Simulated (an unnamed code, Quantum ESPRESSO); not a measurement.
# H (Cmcm): third-order response, part 2 of 3

Aim: Raman and infrared lines of H (Cmcm).

Quantum ESPRESSO 8.0 development, patched; DFT LDA, scalar-relativistic, plane waves, PseudoDojo norm-conserving pseudopotentials.

So far. Step 2 (A probe with smearing): A gap of 7.8 eV opens on this mesh, so the crystal is taken as an insulator; the start stands at 0.72 GPa. Step 5 (Ground state): The cell stands at -0.028 GPa, close enough for phonons. The relaxed cell has a, b, c = 2.822, 4.612, 5.515 Å (conventional setting).

## (6) Zone-centre response

At q = 0 one unit cell holds all displacements; symmetry groups them into irreducible representations that are solved one by one. The response to a field gives ε∞ and the Born charges, which polar modes need. Third-order response adds the Raman tensors.

ph.in reads:

```
phonons
 &inputph
    prefix='x',
    outdir='./tmp',
    fildyn='g.dyn',
    tr2_ph=1.0d-18,
    epsil=.true.,
    lraman=.true.,
    elop=.true.,
 /
0.000000000000 0.000000000000 0.000000000000
```

Command:

```
> OMP_NUM_THREADS=1 mpirun -n 4 ph.x -nk 4 -in ph.in > ph.out
```

The log of the run:

```text
[banners, grids, parts of the stress and lines that vanish by symmetry left out]
[banner, memory and clock lines left out]
Program PHONON v.8.0dev

[...]
(   1q-points):
[...]
Exchange-correlation= PW
                           (   1   4   0   0   0   0   0)
[...]
kinetic-energy cut-off    =      62.0000  Ry
     charge density cut-off    =     248.0000  Ry
     convergence threshold     =      1.0E-18
[...]
Exchange-correlation= PW
                           (   1   4   0   0   0   0   0)
[...]
q = (   0.0000000   0.0000000   0.0000000 )
      9 Sym.Ops. (with q -> -q+G )
     G cutoff =  163.9605  (  15985 G-vectors)     FFT grid: ( 25, 25, 54)
     number of k points=    63
[...]
Mode symmetry, D_2h (mmm)  point group:
[...]
Dielectric constant
[...]
End of electric fields calculation
          Dielectric constant in cartesian axis
          (       1.737624513      -0.000000000       0.000000000 )
          (      -0.000000000       2.192351358       0.000000000 )
          (       0.000000000       0.000000000       1.619909113 )
          Effective charges (d Force / dE) in cartesian axis without acoustic sum rule applied (asr)
           atom    1  H     Mean Z*:        0.00008
      Ex  (        0.00009       -0.00000       -0.00000 )
      Ey  (       -0.00000        0.00008       -0.00044 )
      Ez  (        0.00000       -0.00049        0.00007 )
           atom    2  H     Mean Z*:        0.00008
      Ex  (        0.00009        0.00000       -0.00000 )
      Ey  (        0.00000        0.00008       -0.00044 )
      Ez  (        0.00000       -0.00049        0.00007 )
           atom    3  H     Mean Z*:        0.00008
      Ex  (        0.00009        0.00000       -0.00000 )
      Ey  (        0.00000        0.00008        0.00044 )
      Ez  (        0.00000        0.00049        0.00007 )
           atom    4  H     Mean Z*:        0.00008
      Ex  (        0.00009        0.00000       -0.00000 )
      Ey  (        0.00000        0.00008        0.00044 )
      Ez  (        0.00000        0.00049        0.00007 )
          Effective charges Sum: Mean:        0.00033
[...]
Effective charges (d Force / dE) in cartesian axis with asr applied:
           atom    1  H     Mean Z*:       -0.00000
[...]
atom    2  H     Mean Z*:        0.00000
[...]
atom    3  H     Mean Z*:        0.00000
[...]
atom    4  H     Mean Z*:        0.00000
[...]
Dielectric constant from finite-differences
          (       1.737609195      -0.000000000       0.000000000 )
          (       0.000000000       2.192352551       0.000000000 )
          (       0.000000000       0.000000000       1.619901501 )
[...]
(       0.000000000       0.000000000       0.000000000 )
          (       0.000000000       0.000000000      -0.000000000 )
          (      -0.000000000       0.000000000       0.000000000 )
          (       0.000000000       0.000000000      -0.000000000 )
          (       0.000000000       0.000000000       0.000000000 )
          (       0.000000000      -0.000000000       0.000000000 )
          (      -0.000000000       0.000000000       0.000000000 )
          (       0.000000000      -0.000000000       0.000000000 )
[...]
(       0.000000000      -1.018195239       0.005623878 )
          (       0.000000000       0.005623878      -0.205321908 )
          (       0.009583329      -0.000000000      -0.000000000 )
          (       0.000000000       0.015357868      -0.091717587 )
          (      -0.000000000      -0.091717587       0.016561068 )
[...]
Representation #   1 mode #   1
[...]
End of self-consistent calculation
     Convergence has been achieved
     Representation #   2 mode #   2
[...]
End of self-consistent calculation
     Convergence has been achieved
     Representation #   3 mode #   3
[...]
End of self-consistent calculation
     Convergence has been achieved
     Representation #   4 mode #   4
[...]
End of self-consistent calculation
     Convergence has been achieved
[...]
Convergence has been achieved
[...]
Convergence has been achieved
[...]
Convergence has been achieved
[...]
Convergence has been achieved
[...]
Convergence has been achieved
[...]
Convergence has been achieved
     Representation #  11 mode #  11
[...]
End of self-consistent calculation
     Convergence has been achieved
     Representation #  12 mode #  12
[...]
End of self-consistent calculation
     Convergence has been achieved
[...]
Dielectric constant in cartesian axis
          (       1.737624513      -0.000000000       0.000000000 )
          (      -0.000000000       2.192351358       0.000000000 )
          (       0.000000000       0.000000000       1.619909113 )
          Effective charges (d Force / dE) in cartesian axis without acoustic sum rule applied (asr)
           atom    1  H     Mean Z*:        0.00008
      Ex  (        0.00009       -0.00000       -0.00000 )
      Ey  (       -0.00000        0.00008       -0.00044 )
      Ez  (        0.00000       -0.00049        0.00007 )
           atom    2  H     Mean Z*:        0.00008
      Ex  (        0.00009        0.00000       -0.00000 )
      Ey  (        0.00000        0.00008       -0.00044 )
      Ez  (        0.00000       -0.00049        0.00007 )
           atom    3  H     Mean Z*:        0.00008
      Ex  (        0.00009        0.00000       -0.00000 )
      Ey  (        0.00000        0.00008        0.00044 )
      Ez  (        0.00000        0.00049        0.00007 )
           atom    4  H     Mean Z*:        0.00008
      Ex  (        0.00009        0.00000       -0.00000 )
      Ey  (        0.00000        0.00008        0.00044 )
      Ez  (        0.00000        0.00049        0.00007 )
          Effective charges Sum: Mean:        0.00033
[...]
Effective charges (d Force / dE) in cartesian axis with asr applied:
           atom    1  H     Mean Z*:       -0.00000
[...]
atom    2  H     Mean Z*:        0.00000
[...]
atom    3  H     Mean Z*:        0.00000
[...]
atom    4  H     Mean Z*:        0.00000
[...]
q = (    0.000000000   0.000000000   0.000000000 )
[...]
freq (    1) =      -6.633300 [THz] =    -221.263063 [cm-1]
     freq (    2) =      -5.270517 [THz] =    -175.805536 [cm-1]
     freq (    3) =      -3.911157 [THz] =    -130.462168 [cm-1]
     freq (    4) =      -3.231608 [THz] =    -107.794833 [cm-1]
     freq (    5) =       0.028454 [THz] =       0.949125 [cm-1]
     freq (    6) =       0.037973 [THz] =       1.266628 [cm-1]
     freq (    7) =       0.038466 [THz] =       1.283099 [cm-1]
     freq (    8) =       6.452985 [THz] =     215.248425 [cm-1]
     freq (    9) =       6.989819 [THz] =     233.155257 [cm-1]
     freq (   10) =       8.972275 [THz] =     299.282896 [cm-1]
     freq (   11) =     122.300823 [THz] =    4079.516337 [cm-1]
     freq (   12) =     122.344318 [THz] =    4080.967189 [cm-1]
[...]
Mode symmetry, D_2h (mmm)  point group:
     freq (   1-   1) =       -221.3  [cm-1]   --> B_2g            R
     freq (   2-   2) =       -175.8  [cm-1]   --> A_g             R
     freq (   3-   3) =       -130.5  [cm-1]   --> B_1u            I
     freq (   4-   4) =       -107.8  [cm-1]   --> A_u
     freq (   5-   5) =          0.9  [cm-1]   --> B_3u            I
     freq (   6-   6) =          1.3  [cm-1]   --> B_1u            I
     freq (   7-   7) =          1.3  [cm-1]   --> B_2u            I
     freq (   8-   8) =        215.2  [cm-1]   --> B_3g            R
     freq (   9-   9) =        233.2  [cm-1]   --> B_1g            R
     freq (  10-  10) =        299.3  [cm-1]   --> B_3u            I
     freq (  11-  11) =       4079.5  [cm-1]   --> B_2g            R
     freq (  12-  12) =       4081.0  [cm-1]   --> A_g             R
```

Read from the output:

| Quantity | Value |
| --- | --- |
| miss of the charge sum rule | 3.60e-4 e |
| largest acoustic frequency at the zone centre before the sum rule | 1.28 cm⁻¹ |
| highest optical zone-centre mode (no LO-TO term) | 4081 cm⁻¹ |
| lowest optical zone-centre mode | -221.3 cm⁻¹ |
| mean high-frequency dielectric constant | 1.850 |

Born charge (rows field, columns displacement), before the sum rule (e), principal values of the symmetric part by kind of site:

| atom | atoms with these values | low | middle | high | mean |
| --- | --- | --- | --- | --- | --- |
| H1 | 4 | -0.0003 | 0.0001 | 0.0006 | 0.0001 |

In full for H1:

```
 0.0001  0.0000  0.0000
 0.0000  0.0001 -0.0004
 0.0000 -0.0005  0.0001
```

High-frequency dielectric tensor:

```
1.74 0.00 0.00
0.00 2.19 0.00
0.00 0.00 1.62
```

The acoustic modes at Γ come out as far as 1.3 cm⁻¹ from zero, where they should vanish, a small numerical error; the Born charges miss their sum rule by 3.6e-4 e, which is good. The lowest optical mode is imaginary, 221i cm⁻¹, an instability at this level and on this k mesh.

## (7) Modes with the sum rule

A rigid shift of the crystal must cost nothing, but grids and finite bases break this; the acoustic sum rule is imposed before the matrix is diagonalised again.

dynmat.in reads:

```
 &input
    fildyn='g.dyn',
    asr='crystal',
    fileig='dynmat.eig',
    lperm=.true.,
 /
```

Command:

```
> dynmat.x -in dynmat.in > dynmat.out
```

The log of the run:

```text
[banner, memory and clock lines left out]
Program DYNMAT v.8.0dev

     Reading Dynamical Matrix from file g.dyn
     ...Force constants read
     ...epsilon and Z* read
     ...Raman cross sections read
     Acoustic Sum Rule: || Z*(ASR) - Z*(orig)|| =    2.883867E-04
     Acoustic Sum Rule: ||dyn(ASR) - dyn(orig)||=    2.002498E-07
     A direction for q was not specified:TO-LO splitting will be absent

     Polarizability (A^3 units)
     multiply by 0.779229 for Clausius-Mossotti correction (not under assume_isolated = 'mt')
         2.106906   -0.000000    0.000000
        -0.000000    3.405760    0.000000
         0.000000    0.000000    1.770671

     IR activities are in (D/A)^2/amu units
     Raman activities are in A^4/amu units
     multiply Raman by 0.368688 for Clausius-Mossotti correction (not under assume_isolated = 'mt')

# mode   [cm-1]    [THz]      IR          Raman   depol.fact
    1   -221.26   -6.6333    0.0000        20.3216    0.7500
    2   -175.81   -5.2705    0.0000         0.5191    0.6077
    3   -130.46   -3.9111    0.0000         0.0000    0.7487
    4   -107.79   -3.2316    0.0000         0.0000    0.7421
    5     -0.00   -0.0000    0.0000         0.0000    0.7493
    6     -0.00   -0.0000    0.0000         0.0000    0.7484
    7      0.00    0.0000    0.0000         0.0000    0.7452
    8    215.25    6.4530    0.0000         0.0233    0.7500
    9    233.16    6.9898    0.0000        93.1366    0.7500
   10    299.28    8.9723    0.0000         0.0000    0.7489
   11   4079.52  122.3008    0.0000         0.1792    0.7500
   12   4080.97  122.3443    0.0000      1932.8008    0.1091

Electronic dielectric permittivity tensor (relative, adimensional)
         1.737625   -0.000000    0.000000
        -0.000000    2.192351    0.000000
         0.000000    0.000000    1.619909

 ... with zone-center polar mode contributions
         1.737625    0.000000    0.000000
         0.000000    2.192363    0.000000
         0.000000    0.000000    1.619909

)
[end of the log left out, with the tail of the file of modes that dynmat.x writes under the same name]
```

Unit eigenvectors of the mass-weighted matrix after the sum rule; no LO-TO term. Modes at Γ (negative means imaginary):

| mode | frequency (cm⁻¹) |
| --- | --- |
| 1 | -221.3 |
| 2 | -175.8 |
| 3 | -130.5 |
| 4 | -107.8 |
| 5 | 0.0 |
| 6 | 0.0 |
| 7 | 0.0 |
| 8 | 215.2 |
| 9 | 233.2 |
| 10 | 299.3 |
| 11 | 4079.5 |
| 12 | 4081.0 |

Displacements in mode 1 (-221.3 cm⁻¹), the largest set to 1:
```
H1   0.00 -0.03  1.00
H2   0.00  0.03 -1.00
H3   0.00 -0.03 -1.00
H4   0.00  0.03  1.00
```

Displacements in mode 2 (-175.8 cm⁻¹), the largest set to 1:
```
H1   0.00 -0.03  1.00
H2   0.00  0.03 -1.00
H3   0.00  0.03  1.00
H4   0.00 -0.03 -1.00
```

Degenerate modes summed; imaginary modes left out. Raman lines, with heights relative to the strongest:

| position (cm⁻¹) | Raman activity, relative |
| --- | --- |
| 215 | 0.0 |
| 233 | 4.8 |
| 299 | 0.0 |
| 4080 | 0.0 |
| 4081 | 100 |

The rule moves no optical mode by more than 0.1 cm⁻¹.

## (8) Sum rules set otherwise (asr no)

Without the rule the raw error of the acoustic modes shows.

dynmat.in reads:

```
 &input
    fildyn='g.dyn',
    asr='no',
    fileig='dynmat.eig',
    lperm=.true.,
 /
```

Command:

```
> dynmat.x -in dynmat.in > dynmat.out
```

The log of the run:

```text
[banner, memory and clock lines left out]
Program DYNMAT v.8.0dev

     Reading Dynamical Matrix from file g.dyn
     ...Force constants read
     ...epsilon and Z* read
     ...Raman cross sections read
     A direction for q was not specified:TO-LO splitting will be absent

     Polarizability (A^3 units)
     multiply by 0.779229 for Clausius-Mossotti correction (not under assume_isolated = 'mt')
         2.106906   -0.000000    0.000000
        -0.000000    3.405760    0.000000
         0.000000    0.000000    1.770671

     IR activities are in (D/A)^2/amu units
     Raman activities are in A^4/amu units
     multiply Raman by 0.368688 for Clausius-Mossotti correction (not under assume_isolated = 'mt')

# mode   [cm-1]    [THz]      IR          Raman   depol.fact
    1   -221.26   -6.6333    0.0000        20.3216    0.7500
    2   -175.81   -5.2705    0.0000         0.5191    0.6077
    3   -130.46   -3.9111    0.0000         0.0000    0.4482
    4   -107.79   -3.2316    0.0000         0.0000    0.7491
    5      0.89    0.0266    0.0000         0.0000    0.7494
    6      1.25    0.0376    0.0000         0.0000    0.7491
    7      1.31    0.0391    0.0000         0.0000    0.7419
    8    215.25    6.4530    0.0000         0.0233    0.7500
    9    233.16    6.9898    0.0000        93.1366    0.7500
   10    299.28    8.9723    0.0000         0.0000    0.7468
   11   4079.52  122.3008    0.0000         0.1792    0.7500
   12   4080.97  122.3443    0.0000      1932.8008    0.1091

Electronic dielectric permittivity tensor (relative, adimensional)
         1.737625   -0.000000    0.000000
        -0.000000    2.192351    0.000000
         0.000000    0.000000    1.619909

 ... with zone-center polar mode contributions
         1.737625    0.000000    0.000000
         0.000000    2.192363   -0.000000
         0.000000   -0.000000    1.619909

[end of the log left out, with the tail of the file of modes that dynmat.x writes under the same name]
```

Read from the output:

| Quantity | Value |
| --- | --- |
| largest acoustic frequency at the zone centre before the sum rule | 1.31 cm⁻¹ |

Zone-centre frequencies as printed; negative means imaginary. Modes:

| mode | frequency (cm⁻¹) |
| --- | --- |
| 1 | -221.3 |
| 2 | -175.8 |
| 3 | -130.5 |
| 4 | -107.8 |
| 5 | 0.89 |
| 6 | 1.25 |
| 7 | 1.31 |
| 8 | 215.2 |
| 9 | 233.2 |
| 10 | 299.3 |
| 11 | 4080 |
| 12 | 4081 |

Against the first rule no mode moves by more than 1.4 cm⁻¹.

## (9) Sum rules set otherwise (asr simple)

The rule can be imposed in more than one way; the choices should agree where the raw error is small.

dynmat.in reads:

```
 &input
    fildyn='g.dyn',
    asr='simple',
    fileig='dynmat.eig',
    lperm=.true.,
 /
```

Command:

```
> dynmat.x -in dynmat.in > dynmat.out
```

The log of the run:

```text
[banner, memory and clock lines left out]
Program DYNMAT v.8.0dev

     Reading Dynamical Matrix from file g.dyn
     ...Force constants read
     ...epsilon and Z* read
     ...Raman cross sections read
     A direction for q was not specified:TO-LO splitting will be absent

     Polarizability (A^3 units)
     multiply by 0.779229 for Clausius-Mossotti correction (not under assume_isolated = 'mt')
         2.106906   -0.000000    0.000000
        -0.000000    3.405760    0.000000
         0.000000    0.000000    1.770671

     IR activities are in (D/A)^2/amu units
     Raman activities are in A^4/amu units
     multiply Raman by 0.368688 for Clausius-Mossotti correction (not under assume_isolated = 'mt')

# mode   [cm-1]    [THz]      IR          Raman   depol.fact
    1   -221.27   -6.6334    0.0000        20.3216    0.7500
    2   -175.81   -5.2707    0.0000         0.5191    0.6077
    3   -130.46   -3.9112    0.0000         0.0000    0.6958
    4   -107.80   -3.2318    0.0000         0.0000    0.7480
    5     -0.00   -0.0000    0.0000         0.0000    0.7419
    6      0.00    0.0000    0.0000         0.0000    0.7497
    7      0.00    0.0001    0.0000         0.0000    0.7443
    8    215.24    6.4529    0.0000         0.0233    0.7500
    9    233.15    6.9897    0.0000        93.1366    0.7500
   10    299.28    8.9722    0.0000         0.0000    0.7500
   11   4079.52  122.3008    0.0000         0.1792    0.7500
   12   4080.97  122.3443    0.0000      1932.8008    0.1091

Electronic dielectric permittivity tensor (relative, adimensional)
         1.737625   -0.000000    0.000000
        -0.000000    2.192351    0.000000
         0.000000    0.000000    1.619909

 ... with zone-center polar mode contributions
         1.737625    0.000000    0.000000
         0.000000    2.192363    0.000000
         0.000000    0.000000    1.619909

[end of the log left out, with the tail of the file of modes that dynmat.x writes under the same name]
```

Zone-centre frequencies as printed; negative means imaginary. Modes:

| mode | frequency (cm⁻¹) |
| --- | --- |
| 1 | -221.3 |
| 2 | -175.8 |
| 3 | -130.5 |
| 4 | -107.8 |
| 5 | 0 |
| 6 | 0 |
| 7 | 0 |
| 8 | 215.2 |
| 9 | 233.2 |
| 10 | 299.3 |
| 11 | 4080 |
| 12 | 4081 |

Against the first rule no mode moves by more than 0.1 cm⁻¹.

(Continued in part 3 of 3.)

[Host names and launcher messages were left out of these logs when they were recorded.]

[Logs are printed without paths, hosts, clocks, repeated set-up lines and the standing remarks that a program may print on its own settings, such as how far it seeks lower states.]

[Hosts, paths, dates, database ids (printed as entryN), source tags and the programs' standing remarks are cut or masked in the printed files.]
